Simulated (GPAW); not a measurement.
# TaSe2 (R3m): the Se K absorption edge, part 3 of 3

How does the Se K edge of TaSe2 (R3m) move when the bonds are compressed or stretched?

GPAW 26.7.0; X-ray absorption from dipole matrix elements to empty bands, plane-wave PAW LDA.

So far. Step 4 (Spectrum with XCH, Se atom 2): The energy difference (zero at 12670 eV) isn't read as a photon energy: for so heavy an absorber the terms left out (the hole's spin, the functional's error) amount to tens of eV or more. Step 6 (Spectrum with XCH, Se atom 2): Against the first run the r.m.s. difference is 3 %. The highest intensity below 24 eV stays at 3.0 eV.

## Step 8: Spectrum with XCH, Se atom 2

Shorter bonds are expected to push antibonding states and scattering resonances up, and longer ones down; the cell is scaled to test that.

Changed against the first core-hole run: volume scale from 1 to 1.06.

Contents of xas.py:

```python
import numpy as np
from ase import Atoms
from ase.parallel import parprint, paropen
from gpaw import GPAW, PW, FermiDirac, Mixer, MixerDif, setup_paths
from gpaw.test import gen
setup_paths.insert(0, '.')
gen('Se', name='fch1s', xcname='LDA', corehole=(1, 0, 1), write_xml=True)
from gpaw.mpi import world
world.barrier()

atoms = Atoms('Ta3Se6',
    cell=[[0, 6.13128679, 0],
     [5.30985012, 3.0656434, 0],
     [-1.76995004, -1.02188113, -6.87144393]],
    scaled_positions=[[0, 0.00006207, 0.00018621],
     [0.33333333, 0.3333954, 0.00018621],
     [0.66666667, 0.66672874, 0.00018621],
     [0, 0.41582894, 0.24748682],
     [0.33333333, 0.74916227, 0.24748682],
     [0.66666667, 0.08249561, 0.24748682],
     [0, 0.25110899, 0.75332697],
     [0.33333333, 0.58444232, 0.75332697],
     [0.66666667, 0.91777566, 0.75332697]],
    pbc=True)
atoms.calc = calc = GPAW(legacy_gpaw=True, mode=PW(430), xc='LDA', setups={3: 'fch1s'},
    kpts={'size': (3, 3, 3), 'gamma': True}, occupations=FermiDirac(0.1),
    charge=-1, mixer=Mixer(0.1, 5, 50), maxiter=150,
    convergence={'density': 0.0001}, txt='scf.txt')
energy = atoms.get_potential_energy() + calc.get_reference_energy()
ef = calc.get_fermi_level()
out = dict(energy=energy, fermi=ef, forces=atoms.get_forces().tolist())
parprint(f'all-electron energy {energy:.4f} eV, Fermi level {ef:.4f} eV')
ev = np.array([[calc.get_eigenvalues(k, s) for k in range(len(calc.get_ibz_k_points()))] for s in range(calc.get_number_of_spins())])
out['homo'], out['lumo'], out['counts'] = ev[ev < ef].max(), ev[ev > ef].min(), sorted(set((ev < ef).sum((0, 2)).tolist()))
out['filled'] = (ev[:, 0] < ef).sum(1).tolist()

from ase.units import Ha
from gpaw.xas import dipole_matrix_elements
nb = int(calc.get_number_of_electrons() / 2) + 151
top, nb = nb, nb + 8 + nb // 12
nscf = calc.fixed_density(kpts={'size': (4, 4, 3), 'gamma': True}, nbands=nb,
    convergence={'bands': top, 'eigenstates': 1e-5}, maxiter=60, txt='nscf.txt')
cell = atoms.cell.array
ops = [cell.T @ U.T @ np.linalg.inv(cell.T) for U in nscf.wfs.kd.symmetry.op_scc]
E = np.arange(-6, 34, 0.1)
fwhm = np.interp(E, [4, 25], [2.33, 3.5])
Y, X, zero, highest = 0, 0, 1e9, 1e9
for spin in range(nscf.get_number_of_spins()):
    wfs = nscf.wfs
    A = dipole_matrix_elements(wfs.setups[3])
    eps = np.zeros((wfs.kd.nibzkpts, nb))
    d = np.zeros((3, A.shape[1], wfs.kd.nibzkpts, nb), complex)
    for kpt in wfs.kpt_u:
        if kpt.s == spin and 3 in kpt.P_ani:
            eps[kpt.k] = kpt.eps_n * Ha
            d[:, :, kpt.k] = (kpt.weight * wfs.nspins / 2) ** 0.5 * np.inner(A, kpt.P_ani[3])
    world.sum(eps)
    world.sum(d)
    T = np.einsum('amkn,bmkn->abkn', d, d.conj()).real
    T = sum(np.einsum('ai,ijkn,bj->abkn', R, T, R) for R in ops) / len(ops)
    empty = eps > ef
    zero, highest = min(zero, eps[empty].min()), min(highest, eps[:, top - 1].min())
    lines = [(eps, T, empty)] if spin == 0 else lines + [(eps, T, empty)]
for eps, T, empty in lines:
    f = np.einsum('aakn->akn', T).reshape(3, -1)
    x = eps.ravel() - zero
    w = np.interp(x, E, fwhm) / 2.35482
    g = np.exp(-0.5 * ((E[:, None] - x) / w) ** 2) / (w * (2 * np.pi) ** 0.5)
    Y = Y + (f * empty.ravel()) @ g.T
    X = X + (f * ~empty.ravel()) @ g.T
out.update(E=E.round(2).tolist(), xas=Y.tolist(), xes=X.tolist(), zero=zero, valid=highest - zero, nk=len(eps), nb=nb)
for i in range(0, len(E), 10):
    parprint(f'{E[i]:7.2f}', *(f'{v:10.3e}' for v in Y[:, i]))
import json
with paropen('out.json', 'w') as f:
    json.dump(out, f)
```

Command:

```
> OMP_NUM_THREADS=1 mpirun -n 2 gpaw python xas.py
```

Numbers of over 12 decimals in the logs are rounded to 6 here.

The log of the run:

```text
Input parameters:
  charge: -1
  convergence: {density: 0.0001}
  kpts: {gamma: True,
         size: (3, 3, 3)}
  maxiter: 150
  mixer: {backend: pulay,
          beta: 0.1,
          method: separate,
          nmaxold: 5,
          weight: 50}
  mode: {ecut: 430.0,
         name: pw}
  occupations: {fixmagmom: False,
                name: fermi-dirac,
                width: 0.1}
  setups: {3: fch1s}

Initialize ...

[...]
*p    :     0.350513
*d    :     0.000000
--------------------------------

Diagonalizing with gridspacing h=0.050

state   all-electron     PAW
-------------------------------
4s:      -1.105925    -1.106630
4p:      -0.649487    -0.650084
*d:                   -0.134651
*f:                   -0.017877
-------------------------------
all-electron energy -1655264.1054 eV, Fermi level 5.7687 eV
[...]
32.00  8.982e-08  8.982e-08  9.489e-08
  33.00  9.506e-08  9.525e-08  9.420e-08
[key lines of the parts left out:]
Converged after 18 iterations.
Dipole moment: (0.027035, 0.015609, 0.458241) |e|*Ang
Free energy:    -75.388613
Fermi level: 5.76872
```

Run time: 6.8 min. Hardware: 2 MPI ranks of Arm Neoverse V1, shared host; peak memory 0.57 GiB.

| E (eV) | first run | this run |
| --- | --- | --- |
| -2.0 | 0.01 | 0.01 |
| -1.0 | 0.03 | 0.03 |
| 0.0 | 0.12 | 0.15 |
| 1.0 | 0.47 | 0.60 |
| 2.0 | 1.26 | 1.44 |
| 3.0 | 1.69 | 1.71 |
| 4.0 | 1.35 | 1.26 |
| 5.0 | 0.89 | 0.82 |
| 6.0 | 0.71 | 0.71 |
| 7.0 | 0.81 | 0.84 |
| 8.0 | 1.02 | 1.05 |
| 9.0 | 1.15 | 1.19 |
| 10.0 | 1.24 | 1.30 |
| 11.0 | 1.34 | 1.37 |
| 12.0 | 1.33 | 1.29 |
| 13.0 | 1.19 | 1.08 |
| 14.0 | 0.98 | 0.87 |
| 15.0 | 0.83 | 0.75 |
| 16.0 | 0.76 | 0.73 |
| 17.0 | 0.77 | 0.76 |
| 18.0 | 0.80 | 0.79 |
| 19.0 | 0.82 | 0.81 |
| 20.0 | 0.82 | 0.83 |
| 21.0 | 0.83 | 0.87 |
| 22.0 | 0.86 | 0.92 |
| 23.0 | 0.90 | 0.97 |
| 24.0 | 0.95 | 1.00 |
| 25.0 | 0.98 | 1.00 |
| 26.0 | 0.98 | 0.97 |
| 27.0 | 0.96 | 0.94 |
| 28.0 | 0.94 | 0.93 |
| 29.0 | 0.92 | 0.94 |
| 30.0 | 0.92 | 0.97 |
| 31.0 | 0.93 | 1.00 |
| 32.0 | 0.96 | 1.05 |

The scaled spectrum changes by 6 % r.m.s. The highest intensity below 24 eV goes from 3.0 eV (1.69) to 2.8 eV (1.74).

The photon energy of the zero moves by +0.01 eV.

## Step 9: Reference energy of the supercell

The cell changes for the next run, so it gets a reference energy of its own.

The cell differs from the one that the last finished run ended in (a 6.131 → 6.189 Å, b 6.131 → 6.189 Å, c 7.169 → 7.236 Å).

Contents of scf.py:

```python
import numpy as np
from ase import Atoms
from ase.parallel import parprint, paropen
from gpaw import GPAW, PW, FermiDirac, Mixer, MixerDif, setup_paths
from gpaw.test import gen
setup_paths.insert(0, '.')
gen('Se', name='nch1s', xcname='LDA', corehole=(1, 0, 0), write_xml=True)
from gpaw.mpi import world
world.barrier()

atoms = Atoms('Ta3Se6',
    cell=[[0, 6.18859186, 0],
     [5.35947777, 3.09429593, 0],
     [-1.78649259, -1.03143198, -6.93566676]],
    scaled_positions=[[0, 0.00006207, 0.00018621],
     [0.33333333, 0.3333954, 0.00018621],
     [0.66666667, 0.66672874, 0.00018621],
     [0, 0.41582894, 0.24748682],
     [0.33333333, 0.74916227, 0.24748682],
     [0.66666667, 0.08249561, 0.24748682],
     [0, 0.25110899, 0.75332697],
     [0.33333333, 0.58444232, 0.75332697],
     [0.66666667, 0.91777566, 0.75332697]],
    pbc=True)
atoms.calc = calc = GPAW(legacy_gpaw=True, mode=PW(430), xc='LDA', setups={3: 'nch1s'},
    kpts={'size': (3, 3, 3), 'gamma': True}, occupations=FermiDirac(0.1),
    charge=0, mixer=Mixer(0.1, 5, 50), maxiter=150,
    convergence={'density': 0.0001}, txt='scf.txt')
energy = atoms.get_potential_energy() + calc.get_reference_energy()
ef = calc.get_fermi_level()
out = dict(energy=energy, fermi=ef, forces=atoms.get_forces().tolist())
parprint(f'all-electron energy {energy:.4f} eV, Fermi level {ef:.4f} eV')
ev = np.array([[calc.get_eigenvalues(k, s) for k in range(len(calc.get_ibz_k_points()))] for s in range(calc.get_number_of_spins())])
out['homo'], out['lumo'], out['counts'] = ev[ev < ef].max(), ev[ev > ef].min(), sorted(set((ev < ef).sum((0, 2)).tolist()))
out['filled'] = (ev[:, 0] < ef).sum(1).tolist()
import json
with paropen('out.json', 'w') as f:
    json.dump(out, f)
```

Command:

```
> OMP_NUM_THREADS=1 mpirun -n 2 gpaw python scf.py
```

The log of the run:

```text
Input parameters:
  convergence: {density: 0.0001}
  kpts: {gamma: True,
         size: (3, 3, 3)}
  maxiter: 150
  mixer: {backend: pulay,
          beta: 0.1,
          method: separate,
          nmaxold: 5,
          weight: 50}
  mode: {ecut: 430.0,
         name: pw}
  occupations: {fixmagmom: False,
                name: fermi-dirac,
                width: 0.1}
  setups: {3: nch1s}

Initialize ...

[...]
4s(2) :    -0.642093     1.095786
*s    :     0.357907
4p(4) :    -0.244602     1.027373
*p    :     0.755398
*d    :     0.000000
--------------------------------

Diagonalizing with gridspacing h=0.050

state   all-electron     PAW
-------------------------------
4s:      -0.642093    -0.642657
4p:      -0.244602    -0.244988
*d:                    0.040490
*f:                    0.073581
-------------------------------
all-electron energy -1667933.9362 eV, Fermi level 5.2803 eV
[key lines of the parts left out:]
Converged after 17 iterations.
Dipole moment: (0.054684, 0.031573, 0.158209) |e|*Ang
Free energy:    -64.058233
Fermi level: 5.28027
```

Run time: 47 s. Hardware: 2 MPI ranks; peak memory 0.27 GiB.

Reference energy: -1667933.936 eV with the cores included.

## Step 10: Spectrum with XCH, Se atom 2

Shorter bonds are expected to push antibonding states and scattering resonances up, and longer ones down; the cell is scaled to test that.

Changed against the first core-hole run: volume scale from 1 to 1.09.

xas.py: that of step 8 with these lines changed.

```diff
@@ -11,5 +11,5 @@
 atoms = Atoms('Ta3Se6',
-    cell=[[0, 6.13128679, 0],
-     [5.30985012, 3.0656434, 0],
-     [-1.76995004, -1.02188113, -6.87144393]],
+    cell=[[0, 6.18859186, 0],
+     [5.35947777, 3.09429593, 0],
+     [-1.78649259, -1.03143198, -6.93566676]],
     scaled_positions=[[0, 0.00006207, 0.00018621],
@@ -38,3 +38,3 @@
 from gpaw.xas import dipole_matrix_elements
-nb = int(calc.get_number_of_electrons() / 2) + 151
+nb = int(calc.get_number_of_electrons() / 2) + 154
 top, nb = nb, nb + 8 + nb // 12
```

Command:

```
> OMP_NUM_THREADS=1 mpirun -n 2 gpaw python xas.py
```

The log of the run:

```text
Input parameters:
  charge: -1
  convergence: {density: 0.0001}
  kpts: {gamma: True,
         size: (3, 3, 3)}
  maxiter: 150
  mixer: {backend: pulay,
          beta: 0.1,
          method: separate,
          nmaxold: 5,
          weight: 50}
  mode: {ecut: 430.0,
         name: pw}
  occupations: {fixmagmom: False,
                name: fermi-dirac,
                width: 0.1}
  setups: {3: fch1s}

Initialize ...

[...]
*p    :     0.350513
*d    :     0.000000
--------------------------------

Diagonalizing with gridspacing h=0.050

state   all-electron     PAW
-------------------------------
4s:      -1.105925    -1.106630
4p:      -0.649487    -0.650084
*d:                   -0.134651
*f:                   -0.017877
-------------------------------
all-electron energy -1655263.6635 eV, Fermi level 5.4809 eV
[...]
32.00  9.407e-08  9.416e-08  9.454e-08
  33.00  9.699e-08  9.723e-08  9.354e-08
[key lines of the parts left out:]
Converged after 19 iterations.
Dipole moment: (0.028288, 0.016332, 0.470719) |e|*Ang
Free energy:    -74.949601
Fermi level: 5.48086
```

Run time: 7.2 min. Hardware: 2 MPI ranks; peak memory 0.58 GiB; 14 min of CPU time.

| E (eV) | first run | this run |
| --- | --- | --- |
| -2.0 | 0.01 | 0.01 |
| -1.0 | 0.03 | 0.03 |
| 0.0 | 0.12 | 0.16 |
| 1.0 | 0.47 | 0.67 |
| 2.0 | 1.26 | 1.52 |
| 3.0 | 1.69 | 1.71 |
| 4.0 | 1.35 | 1.21 |
| 5.0 | 0.89 | 0.80 |
| 6.0 | 0.71 | 0.71 |
| 7.0 | 0.81 | 0.85 |
| 8.0 | 1.02 | 1.07 |
| 9.0 | 1.15 | 1.21 |
| 10.0 | 1.24 | 1.33 |
| 11.0 | 1.34 | 1.38 |
| 12.0 | 1.33 | 1.26 |
| 13.0 | 1.19 | 1.03 |
| 14.0 | 0.98 | 0.82 |
| 15.0 | 0.83 | 0.72 |
| 16.0 | 0.76 | 0.72 |
| 17.0 | 0.77 | 0.76 |
| 18.0 | 0.80 | 0.79 |
| 19.0 | 0.82 | 0.82 |
| 20.0 | 0.82 | 0.85 |
| 21.0 | 0.83 | 0.89 |
| 22.0 | 0.86 | 0.95 |
| 23.0 | 0.90 | 1.00 |
| 24.0 | 0.95 | 1.01 |
| 25.0 | 0.98 | 0.99 |
| 26.0 | 0.98 | 0.96 |
| 27.0 | 0.96 | 0.94 |
| 28.0 | 0.94 | 0.94 |
| 29.0 | 0.92 | 0.97 |
| 30.0 | 0.92 | 1.00 |
| 31.0 | 0.93 | 1.04 |
| 32.0 | 0.96 | 1.08 |

The scaled spectrum changes by 9 % r.m.s. The highest intensity below 24 eV goes from 3.0 eV (1.69) to 2.6 eV (1.76).

The photon energy of the zero moves by +0.01 eV.

## Step 11: The volumes side by side

| volume | nearest distance (Å) | shift of the zero (eV) | maximum 1 (eV above own zero) | maximum 2 (eV above own zero) | maximum 3 (eV above own zero) |
| --- | --- | --- | --- | --- | --- |
| 0.97 | 2.580 | -0.00 | 3.0 | 11.8 | 26.2 |
| 1 | 2.607 | +0.00 | 3.0 | 11.4 | 25.4 |
| 1.06 | 2.658 | +0.01 | 2.8 | 11.0 | 24.4 |
| 1.09 | 2.683 | +0.01 | 2.6 | 10.8 | 23.8 |

The curves, each shifted by its zero's change so that they share one photon-energy axis, counted from the zero at V × 1:

| E (eV) | V × 0.97 | V × 1 | V × 1.06 | V × 1.09 |
| --- | --- | --- | --- | --- |
| -2.0 | 0.01 | 0.01 | 0.01 | 0.00 |
| -1.0 | 0.03 | 0.03 | 0.03 | 0.03 |
| 0.0 | 0.11 | 0.12 | 0.14 | 0.16 |
| 1.0 | 0.41 | 0.47 | 0.60 | 0.67 |
| 2.0 | 1.17 | 1.26 | 1.44 | 1.52 |
| 3.0 | 1.67 | 1.69 | 1.71 | 1.71 |
| 4.0 | 1.39 | 1.35 | 1.26 | 1.21 |
| 5.0 | 0.93 | 0.89 | 0.82 | 0.80 |
| 6.0 | 0.71 | 0.71 | 0.71 | 0.71 |
| 7.0 | 0.80 | 0.81 | 0.84 | 0.85 |
| 8.0 | 1.00 | 1.02 | 1.05 | 1.07 |
| 9.0 | 1.14 | 1.15 | 1.19 | 1.21 |
| 10.0 | 1.21 | 1.24 | 1.30 | 1.33 |
| 11.0 | 1.31 | 1.34 | 1.37 | 1.38 |
| 12.0 | 1.34 | 1.33 | 1.29 | 1.26 |
| 13.0 | 1.23 | 1.19 | 1.09 | 1.03 |
| 14.0 | 1.04 | 0.98 | 0.88 | 0.83 |
| 15.0 | 0.87 | 0.83 | 0.75 | 0.72 |
| 16.0 | 0.79 | 0.76 | 0.73 | 0.72 |
| 17.0 | 0.78 | 0.77 | 0.76 | 0.76 |
| 18.0 | 0.81 | 0.80 | 0.79 | 0.79 |
| 19.0 | 0.83 | 0.82 | 0.81 | 0.82 |
| 20.0 | 0.82 | 0.82 | 0.83 | 0.85 |
| 21.0 | 0.82 | 0.83 | 0.87 | 0.89 |
| 22.0 | 0.84 | 0.86 | 0.92 | 0.95 |
| 23.0 | 0.87 | 0.90 | 0.97 | 1.00 |
| 24.0 | 0.92 | 0.95 | 1.00 | 1.01 |
| 25.0 | 0.96 | 0.98 | 1.00 | 0.99 |
| 26.0 | 0.98 | 0.98 | 0.97 | 0.96 |
| 27.0 | 0.97 | 0.96 | 0.94 | 0.94 |
| 28.0 | 0.95 | 0.94 | 0.93 | 0.94 |
| 29.0 | 0.93 | 0.92 | 0.94 | 0.97 |
| 30.0 | 0.92 | 0.92 | 0.97 | 1.00 |
| 31.0 | 0.91 | 0.93 | 1.00 | 1.04 |
| 32.0 | 0.92 | 0.96 | 1.04 | 1.08 |

## Step 12: Summary of results

```yaml
absorber_and_edge: Se K, atom 2 of the ground-state input (counted from 1)
surroundings: 3 Ta at 2.61 Å (pyramidal, site symmetry 3m)
highest_intensity_below_24_ev: 3.0 eV above the zero, height 1.69
```

What this shows: From V × 0.97 to V × 1.09 the nearest distance grows by 0.102 Å and the zero moves by +0.01 eV. Above their own zero, the maxima move from 3.0 to 2.6 eV, from 11.8 to 10.8 eV and from 26.2 to 23.8 eV. The one highest in energy moves most, in the direction that the rule ΔE·R² ≈ constant for scattering resonances gives. The Se K edge of atom 2, with 3 Ta at 2.61 Å (pyramidal, site symmetry 3m), has its highest intensity of the first 24 eV at 3.0 eV above the zero, 1.7 times the mean level of the first 20 eV (Gaussian full width 2.33 eV up to 4 eV, rising linearly to 3.5 eV at 25 eV). At the Se K edge of atom 2 polarisation matters most near 2.2 eV, where the curves differ by 0.7 on this scale. The script folds with a Gaussian, whereas the core hole's own line is a Lorentzian, so the onset is too steep and the first peak too high. The primitive cell holds an odd number of electrons, so a spin-paired run has to come out metallic; that is right for a metal, but some such compounds are magnetic or distorted insulators. The crystal has 2 inequivalent Se sites and not all are shown here, while a measurement adds them all. The holes are only 6.0 Å apart, so the shape is probably not converged with cell size; no larger cell was run here. The structure is a computed Materials Project entry and may be a hypothetical form.

[Banner, clock and machine lines of the logs are left out without a mark of their own.]

[Logs are printed without paths, hosts, clocks, repeated set-up lines and the standing remarks that a program may print on its own settings, such as how far it seeks lower states.]

[Hosts, paths, dates, database ids (printed as entryN), source tags and the programs' standing remarks are cut or masked in the printed files.]

[Lists of maxima count a maximum above −3 eV only where it reaches 4 % of the highest in the window and stands out from its surroundings by 2 % of it (1.5 % where it reaches 55 %); shoulders and weaker maxima are passed over, and of the rest the first, up to two pre-edge ones and the few strongest are named.]
